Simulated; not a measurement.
# C (Fd-3m): Zr_C, q = 0

Aim: the structure, spin and electronic states of Zr_C in C (Fd-3m) with charge 0. The model is a cell of 128 host atoms with 1 C taken out and 1 Zr put in.

Main program and level: unnamed code; plane-wave PAW DFT, PBEsol; relaxation and single points of a defect supercell.

**1. The starting structure**

The cell holds 128 atoms: 127 C and 1 Zr. Cell: a = 10.052 Å, b = 10.052 Å, c = 10.052 Å, α = 60.0°, β = 60.0°, γ = 60.0°. It derives from C (space group Fd-3m). Nearest the centre at fractional (0.500, 0.500, 0.500): Zr85 at 0.00 Å, C86 at 1.54 Å, C54 at 1.54 Å, C78 at 1.54 Å, C84 at 1.54 Å, C53 at 2.51 Å, C55 at 2.51 Å, C83 at 2.51 Å.

The host's dielectric constants go in as inputs: 5.87 for the electrons alone, 5.87 with the ions, from a response run on this crystal (DFPT, PBEsol) at that run's own cell.

The cell's shortest repeat is 10.1 Å.

**2. Relaxation, PBEsol**

Random displacements of about 0.05 Å break the site symmetry at the start, so that the relaxation can reach a distorted minimum if there is one. Forces are taken at one point at (¼, ¼, ¼).

Input file q0.relax/input.yaml:

```yaml
crystal:
  lattice:
    - [0.0, 7.10752372, 7.10752372]
    - [7.10752372, 0.0, 7.10752372]
    - [7.10752372, 7.10752372, 0.0]
  atoms:
    - { symbol: C, position: [0.0, 0.0, 0.0] }
    - { symbol: C, position: [0.0625, 0.0625, 0.0625] }
[... 19 atom lines left out ...]
    - { symbol: C, position: [0.0625, 0.5625, 0.5625] }
[... 1 atom line left out ...]
    - { symbol: C, position: [0.0625, 0.5625, 0.8125] }
[... 21 atom lines left out ...]
    - { symbol: C, position: [0.3125, 0.3125, 0.5625] }
    - { symbol: C, position: [0.25, 0.25, 0.75] }
    - { symbol: C, position: [0.3125, 0.3125, 0.8125] }
[... 3 atom lines left out ...]
    - { symbol: C, position: [0.3125, 0.5625, 0.3125] }
    - { symbol: C, position: [0.25, 0.5, 0.5] }
    - { symbol: C, position: [0.3125, 0.5625, 0.5625] }
    - { symbol: C, position: [0.25, 0.5, 0.75] }
    - { symbol: C, position: [0.3125, 0.5625, 0.8125] }
[... 2 atom lines left out ...]
    - { symbol: C, position: [0.25, 0.75, 0.25] }
    - { symbol: C, position: [0.3125, 0.8125, 0.3125] }
    - { symbol: C, position: [0.25, 0.75, 0.5] }
    - { symbol: C, position: [0.3125, 0.8125, 0.5625] }
    - { symbol: C, position: [0.25, 0.75, 0.75] }
[... 6 atom lines left out ...]
    - { symbol: C, position: [0.5625, 0.0625, 0.5625] }
[... 1 atom line left out ...]
    - { symbol: C, position: [0.5625, 0.0625, 0.8125] }
[... 3 atom lines left out ...]
    - { symbol: C, position: [0.5625, 0.3125, 0.3125] }
    - { symbol: C, position: [0.5, 0.25, 0.5] }
    - { symbol: C, position: [0.5625, 0.3125, 0.5625] }
    - { symbol: C, position: [0.5, 0.25, 0.75] }
    - { symbol: C, position: [0.5625, 0.3125, 0.8125] }
[... 1 atom line left out ...]
    - { symbol: C, position: [0.5625, 0.5625, 0.0625] }
    - { symbol: C, position: [0.5, 0.5, 0.25] }
    - { symbol: C, position: [0.5625, 0.5625, 0.3125] }
    - { symbol: Zr, position: [0.5, 0.5, 0.5] }
    - { symbol: C, position: [0.5625, 0.5625, 0.5625] }
    - { symbol: C, position: [0.5, 0.5, 0.75] }
    - { symbol: C, position: [0.5625, 0.5625, 0.8125] }
[... 1 atom line left out ...]
    - { symbol: C, position: [0.5625, 0.8125, 0.0625] }
    - { symbol: C, position: [0.5, 0.75, 0.25] }
    - { symbol: C, position: [0.5625, 0.8125, 0.3125] }
    - { symbol: C, position: [0.5, 0.75, 0.5] }
    - { symbol: C, position: [0.5625, 0.8125, 0.5625] }
[... 7 atom lines left out ...]
    - { symbol: C, position: [0.8125, 0.0625, 0.5625] }
[... 4 atom lines left out ...]
    - { symbol: C, position: [0.75, 0.25, 0.25] }
    - { symbol: C, position: [0.8125, 0.3125, 0.3125] }
    - { symbol: C, position: [0.75, 0.25, 0.5] }
    - { symbol: C, position: [0.8125, 0.3125, 0.5625] }
    - { symbol: C, position: [0.75, 0.25, 0.75] }
[... 2 atom lines left out ...]
    - { symbol: C, position: [0.8125, 0.5625, 0.0625] }
    - { symbol: C, position: [0.75, 0.5, 0.25] }
    - { symbol: C, position: [0.8125, 0.5625, 0.3125] }
    - { symbol: C, position: [0.75, 0.5, 0.5] }
[... 5 atom lines left out ...]
    - { symbol: C, position: [0.75, 0.75, 0.25] }
[... 4 atom lines left out ...]
    - { symbol: C, position: [0.8125, 0.8125, 0.8125] }
  host:
    repeats: [4, 4, 4]
    atoms:
      - { symbol: C, position: [0.0, 0.0, 0.0] }
      - { symbol: C, position: [0.25, 0.25, 0.25] }
basis:
  ecutwfc: 420
  xc_grid: 2
hamiltonian:
  xc: pbesol
  pseudopotentials: { kind: paw, paw: { folder: soft_1 }, xc_functional: pbe }
kpoints:
  mp_grid: { grid: [1, 1, 1], shift: [0.25, 0.25, 0.25] }
scf:
  occupations: { method: fixed }
  max_iter: 60
output:
  forces: true
  charged_corrections:
    epsilon: 5.87
    static_epsilon: 5.87
    defect_position: [0.5, 0.5, 0.5]
relax:
  f_tol: 0.02
  max_steps: 80
  random_displacement: { amplitude: 0.05, seed: 3240 }
checkpoint:
  write: "../q0.relax.run"
  compress: false
  write_wavefunctions: true
  write_every: 100000
```

On the command line:

```bash
$ dft run input.yaml --threads 4 --pin off --max-ram 7536MiB --backend cpu --events-out ev --progress --plain --runs-dir out
```

Numbers of over 12 decimals in the logs are rounded to 6 here.

What it wrote:

```text
[... repeated set-up lines and file paths are left out, and long positions are rounded to six places ...]
Engine: dft, aarch64-unknown-linux-gnu
Pseudopotentials: kind: paw
Pseudopotential: C, paw, valence charge 4, recommended cutoff 420 eV (normal), soft_1/C.paw
Pseudopotential: Zr, paw, valence charge 12, recommended cutoff 420 eV (normal), soft_1/Zr.paw
Functional definition: PBEsol
  exchange = pbesol_x
  correlation = pbesol_c
Crystal: 128 atoms, lattice volume = 718.100 Å³
Basis set: ecut = 420 eV, 14163 PW (Γ), exchange–correlation on 144×144×144 points (8 copies of the dense FFT grid, shifted against one another)
Bands: 388, of which v1, the nominal top of the filled ones, is band 260 counted from 1 (259 counted from 0)
Symmetry: 1 space group operations
k-points: 1
Non-local potential: C, projectors of the file, l = 0: 2, l = 1: 2, l = 2: 1
Non-local potential: Zr, projectors of the file, l = 0: 3, l = 1: 2, l = 2: 2, l = 3: 1
PAW form: soft (Blöchl's): semilocal exchange-correlation on the pseudo side does not see the compensation charge
PAW frozen core: C, regenerated for the run's functional, and the local potential with it (the file was generated under x = pbe(κ = 0.804, μ = 0.219515), c = pbe(β = 0.066725))
PAW frozen core: Zr, regenerated for the run's functional, and the local potential with it (the file was generated under x = pbe(κ = 0.804, μ = 0.219515), c = pbe(β = 0.066725))
PAW one-centre angular grid: C, 110 points (default); XC on 64 Gauss nodes
PAW one-centre angular grid: Zr, 590 points (default); XC on 64 Gauss nodes
Initial density: superposition of atomic densities (chi_scale 0.1, normalization cell, long waves kept (reshape's long-wave potential 0.33 eV rms))
Initial wavefunctions: pseudopotential atomic-orbital guess
Functional: x = pbesol(κ = 0.804, μ = 0.123457), c = pbesol(β = 0.046)
SCF iter   1: F=—  HF=-35480.753867 eV  |F-HF|=—  |Δ(HF+E_count)|=         —  Δρ=1.59e-1  dr2=3.29e2  ethr=3.10e-3  ⟨swp⟩=4.0  Hψ=1309  notcnv=0  defer=126
preconditioner: auto → Resta (q_TF=auto, 2.585 Å⁻¹)  ε∞=4.4  [insulator: Δε(μ)=0.362 eV  Ē_g=17.008 eV  n_scr=180 (ndim 8)  ℏωp=31.4 eV  f_vac=0.000  ε∞_Penn≈4.4]
SCF iter   2: F=—  HF=-35422.099378 eV  |F-HF|=—  |Δ(HF+E_count)|=    5.87e1  Δρ=8.18e-2  dr2=3.60e1  ethr=3.10e-3  ⟨swp⟩=4.0  Hψ=670  notcnv=0  defer=126
SCF iter   3: F=—  HF=-35411.563406 eV  |F-HF|=—  |Δ(HF+E_count)|=    1.05e1  Δρ=3.96e-2  dr2=8.28e0  ethr=3.10e-3  ⟨swp⟩=3.0  Hψ=658  notcnv=0  defer=126
SCF iter   4: F=—  HF=-35408.715053 eV  |F-HF|=—  |Δ(HF+E_count)|=    2.85e0  Δρ=4.29e-3  dr2=1.40e-1  ethr=1.59e-3  ⟨swp⟩=3.0  Hψ=657  notcnv=0  defer=126
SCF iter   5: F=—  HF=-35408.733290 eV  |F-HF|=—  |Δ(HF+E_count)|=   1.82e-2  Δρ=1.28e-3  dr2=1.19e-2  ethr=2.69e-5  ⟨swp⟩=3.0  Hψ=529  notcnv=0  defer=126
SCF iter   6: F=—  HF=-35408.733278 eV  |F-HF|=—  |Δ(HF+E_count)|=   1.17e-5  Δρ=2.97e-4  dr2=4.31e-4  ethr=2.29e-6  ⟨swp⟩=3.0  Hψ=531  notcnv=0  defer=126
SCF iter   7: F=—  HF=-35408.732542 eV  |F-HF|=—  |Δ(HF+E_count)|=   7.36e-4  Δρ=6.59e-5  dr2=3.21e-5  ethr=8.28e-8  ⟨swp⟩=2.0  Hψ=648  notcnv=0  defer=126
SCF iter   8: F=-35408.732539 eV  HF=-35408.732539 eV  |F-HF|=3.34e-7  |Δ(HF+E_count)|=   2.63e-6  Δρ=1.28e-5  dr2=9.82e-7  ethr=1.92e-9  ⟨swp⟩=4.0  Hψ=958  notcnv=0
SCF 1 converged in 8 iterations: F = -35408.732539 eV  dr2 = 9.82e-7
  greatest PAW one-centre occupation: 1.002 electrons in one spin orbital (limit 2), on the Zr atom at site 84 (counted from 0), in its partial waves of l = 0
relax step   1: F+E_penalty+E_count = -35408.73253869 eV  Δ(F+E_penalty+E_count) = +0.000e0 eV  max|allowed force component| = 2.250e1 eV/Å  Δτ_max = 0.0000 Å  (8 SCF iters, dr2 threshold 1.00e-5 eV, accepted)
[... the SCF cycles and remarks between the steps are left out from here to the last step ...]
relax step   2: F+E_penalty+E_count = -35429.59054369 eV  Δ(F+E_penalty+E_count) = -2.086e1 eV  max|allowed force component| = 1.121e1 eV/Å  Δτ_max = 0.1949 Å  (6 SCF iters, dr2 threshold 1.00e-4 eV, accepted)
relax step   3: F+E_penalty+E_count = -35437.87128578 eV  Δ(F+E_penalty+E_count) = -8.281e0 eV  max|allowed force component| = 2.400e0 eV/Å  Δτ_max = 0.2000 Å  (5 SCF iters, dr2 threshold 1.00e-4 eV, accepted)
relax step   4: F+E_penalty+E_count = -35438.35973443 eV  Δ(F+E_penalty+E_count) = -4.884e-1 eV  max|allowed force component| = 1.046e0 eV/Å  Δτ_max = 0.2000 Å  (5 SCF iters, dr2 threshold 1.00e-4 eV, accepted)
relax step   5: F+E_penalty+E_count = -35438.37598834 eV  Δ(F+E_penalty+E_count) = -1.625e-2 eV  max|allowed force component| = 1.431e0 eV/Å  Δτ_max = 0.2000 Å  (5 SCF iters, dr2 threshold 6.84e-5 eV, accepted)
relax step   6: F+E_penalty+E_count = -35438.49680166 eV  Δ(F+E_penalty+E_count) = -1.208e-1 eV  max|allowed force component| = 5.394e-1 eV/Å  Δτ_max = 0.0857 Å  (5 SCF iters, dr2 threshold 1.00e-4 eV, accepted)
relax step   7: F+E_penalty+E_count = -35438.32950867 eV  Δ(F+E_penalty+E_count) = +1.673e-1 eV  max|allowed force component| = 1.222e0 eV/Å  Δτ_max = 0.2000 Å  (5 SCF iters, dr2 threshold 4.13e-5 eV, rejected (line search))
relax step   8: F+E_penalty+E_count = -35438.55116730 eV  Δ(F+E_penalty+E_count) = -5.437e-2 eV  max|allowed force component| = 1.778e-1 eV/Å  Δτ_max = 0.0663 Å  (7 SCF iters, accepted)
relax step   9: F+E_penalty+E_count = -35438.55618404 eV  Δ(F+E_penalty+E_count) = -5.017e-3 eV  max|allowed force component| = 3.525e-2 eV/Å  Δτ_max = 0.0271 Å  (5 SCF iters, dr2 threshold 3.44e-6 eV, accepted)
SCF iter   1: F=—  HF=-35438.557067 eV  |F-HF|=—  |Δ(HF+E_count)|=         —  Δρ=1.47e-4  dr2=1.68e-4  ethr=4.49e-7  ⟨swp⟩=4.0  Hψ=731  notcnv=0  defer=126
SCF iter   2: F=—  HF=-35438.557040 eV  |F-HF|=—  |Δ(HF+E_count)|=   2.71e-5  Δρ=6.29e-5  dr2=2.02e-5  ethr=3.22e-8  ⟨swp⟩=2.0  Hψ=655  notcnv=0  defer=120
SCF iter   3: F=—  HF=-35438.556323 eV  |F-HF|=—  |Δ(HF+E_count)|=   7.17e-4  Δρ=1.45e-5  dr2=7.84e-7  ethr=3.88e-9  ⟨swp⟩=2.0  Hψ=528  notcnv=0  defer=120
SCF iter   4: F=-35438.556323 eV  HF=-35438.556323 eV  |F-HF|=1.02e-8  |Δ(HF+E_count)|=   2.12e-7  Δρ=2.43e-6  dr2=2.83e-8  ethr=1.92e-11  ⟨swp⟩=5.0  Hψ=1174  notcnv=0
SCF 10 converged in 4 iterations: F = -35438.556323 eV  dr2 = 2.83e-8
relax step  10: F+E_penalty+E_count = -35438.55632317 eV  Δ(F+E_penalty+E_count) = -1.391e-4 eV  max|allowed force component| = 9.792e-3 eV/Å  Δτ_max = 0.0015 Å  (4 SCF iters, accepted)
NSCF: frozen V_eff on 1 k-points
the band table was solved once a step of the walk had ended and its energy, with any forces and stress, was formed, with the checks that follow a solve (1819 applications of the Hamiltonian). They found nothing against the state; [...]
SCF converged after 4 iterations
Free energy (F): -35438.556323 eV
Harris-Foulkes:  -35438.556323 eV  (|F-HF|=1.02e-8)
Internal energy: -35438.556323 eV  (E = F + TS)
E sigma→0 (E₀):  -35438.556323 eV
Fermi energy:    14.385074 eV
--- Per-component energies (eV) ---
  E_band       = 2359.426913
  E_kinetic    = 11838.235994
  E_local      = -7424.606658  (includes V_loc(G=0)·N_el)
  E_nonlocal   = 3006.283131
  E_hartree    = 1857.670468
  E_xc         = -6202.280512
  E_vxc        = -7677.667344  (∫ρ·V_xc dr)
  E_paw        = -15120.911703  (= ΣΔE_a)
  E_vpaw       = -1098.161234  (= ΣTr[D̂ρ^β])
  E_aug_tail   = 0.002562  (compensation charges beyond the density's cutoff)
  E_ewald      = -23395.795087
  E_core_change = 2.845483  (= ΣΔE_core)
  E_smearing   = -0.000000  (= −TS)
  E_closure    = -0.000000  (closes the sum)
  Σ components = -35438.556323   (vs F -35438.556323, Δ=0.00e0)
--- Forces (eV/Å), atoms counted from 1 ---
  atom   1  C      0.00063182     0.00092863    -0.00033569
  atom   2  C     -0.00070337    -0.00118211    -0.00013426
  [... 50 atoms left out ...]
  atom  53  C     -0.00054673     0.00481898     0.00669161
  atom  54  C     -0.00131919     0.00064278    -0.00054883
  atom  55  C     -0.00022837    -0.00013521    -0.00028185
  [... 5 atoms left out ...]
  atom  61  C     -0.00138860     0.00003930     0.00052861
  [... 16 atoms left out ...]
  atom  78  C     -0.00096694    -0.00741768    -0.00117826
  atom  79  C      0.00169113     0.00088456     0.00022988
  [... 4 atoms left out ...]
  atom  84  C     -0.00042639    -0.00012835    -0.00435383
  atom  85  Zr    -0.00375489     0.00010437    -0.00004837
  atom  86  C     -0.00157923     0.00010335    -0.00084076
  atom  87  C     -0.00135320    -0.00071679    -0.00281328
  [... 41 atoms left out ...]
  max |Σ_I F_I| component: 2.24e-5 eV/Å
--- Band table (eV) ---
  k-point 0: bands = ["-32.3012", "-11.5536", "-11.5533", "-11.2988", [... 380 left out ...] "24.7335", "24.7555", "24.7555", "24.8028"]
--- Relaxed structure (10 steps of the walk, 9 accepted, 0 SCFs on fresh bases) ---
  F+E_penalty+E_count = -35438.55632317 eV   max|allowed force component| = 9.792e-3 eV/Å
  atoms:
    - { symbol: C, position: [0.000416, -2.742991341497019e-5, 0.000244] }
    - { symbol: C, position: [0.062951, 0.062509, 0.062783] }
    [... 50 atoms left out ...]
    - { symbol: C, position: [0.238816, 0.504114, 0.504394] }
    - { symbol: C, position: [0.261425, 0.584168, 0.584438] }
    - { symbol: C, position: [0.240951, 0.501968, 0.757828] }
    [... 5 atoms left out ...]
    - { symbol: C, position: [0.240947, 0.757559, 0.502240] }
    [... 16 atoms left out ...]
    - { symbol: C, position: [0.584619, 0.260985, 0.584447] }
    - { symbol: C, position: [0.502412, 0.240507, 0.757830] }
    [... 4 atoms left out ...]
    - { symbol: C, position: [0.584609, 0.584173, 0.261263] }
    - { symbol: Zr, position: [0.482017, 0.481579, 0.481859] }
    - { symbol: C, position: [0.567634, 0.567195, 0.567465] }
    - { symbol: C, position: [0.500345, 0.499905, 0.750240] }
    [... 41 atoms left out ...]
```

Wall time 1.9 min (4 threads of Arm Neoverse V2, shared host); peak memory 1.9 GiB.

The steps of the relaxation:

| step | energy less that of the first step (eV) | largest force component (eV/Å) |
| --- | --- | --- |
| 1 | 0.0000 | 22.4975 |
| 2 | -20.8580 | 11.2108 |
| 3 | -29.1387 | 2.4004 |
| 4 | -29.6272 | 1.0461 |
| 5 | -29.6434 | 1.4313 |
| 6 | -29.7643 | 0.5394 |
| 7 | -29.5970 | 1.2216 |
| 8 | -29.8186 | 0.1778 |
| 9 | -29.8236 | 0.0353 |
| 10 | -29.8238 | 0.0098 |

Relaxation step 7 was tried and not accepted.

The atoms that moved most (Å, from the sites as typed, ahead of the random displacement, the mean shift of all atoms taken out):

```csv
atom,dx,dy,dz,length
Zr85,-0.258,-0.258,-0.258,0.447
C78,-0.208,0.312,-0.208,0.429
C54,0.312,-0.208,-0.208,0.429
C84,-0.208,-0.208,0.312,0.429
C86,0.070,0.070,0.070,0.122
C77,-0.050,0.062,-0.050,0.094
C53,0.062,-0.050,-0.050,0.094
C83,-0.050,-0.050,0.062,0.094
```

The largest force component ends at 0.0098 eV/Å, within the tolerance of 0.02 eV/Å. The energy fell by 29.82 eV, counted from the randomly displaced start.

Neighbours of Zr85 at the end:

| atom | distance (Å) |
| --- | --- |
| C54 | 1.880 |
| C84 | 1.880 |
| C78 | 1.880 |
| C86 | 2.108 |
| C53 | 2.241 |
| C83 | 2.241 |
| C77 | 2.241 |
| C46 | 2.564 |
| C52 | 2.564 |
| C76 | 2.564 |

(Continued in part 2 of 2.)

[Logs are printed without paths, hosts, clocks, repeated set-up lines and the standing remarks that a program may print on its own settings, such as how far it seeks lower states.]

[Hosts, paths, dates, database ids (printed as entryN), source tags and the programs' standing remarks are cut or masked in the printed files.]

[A defect's name tells the site on which it was built; relaxed atoms can leave that site.]

[For some hosts the program warned that the k-mesh of the response run may be too coarse for force constants and the static dielectric constant; such warnings are not shown here.]
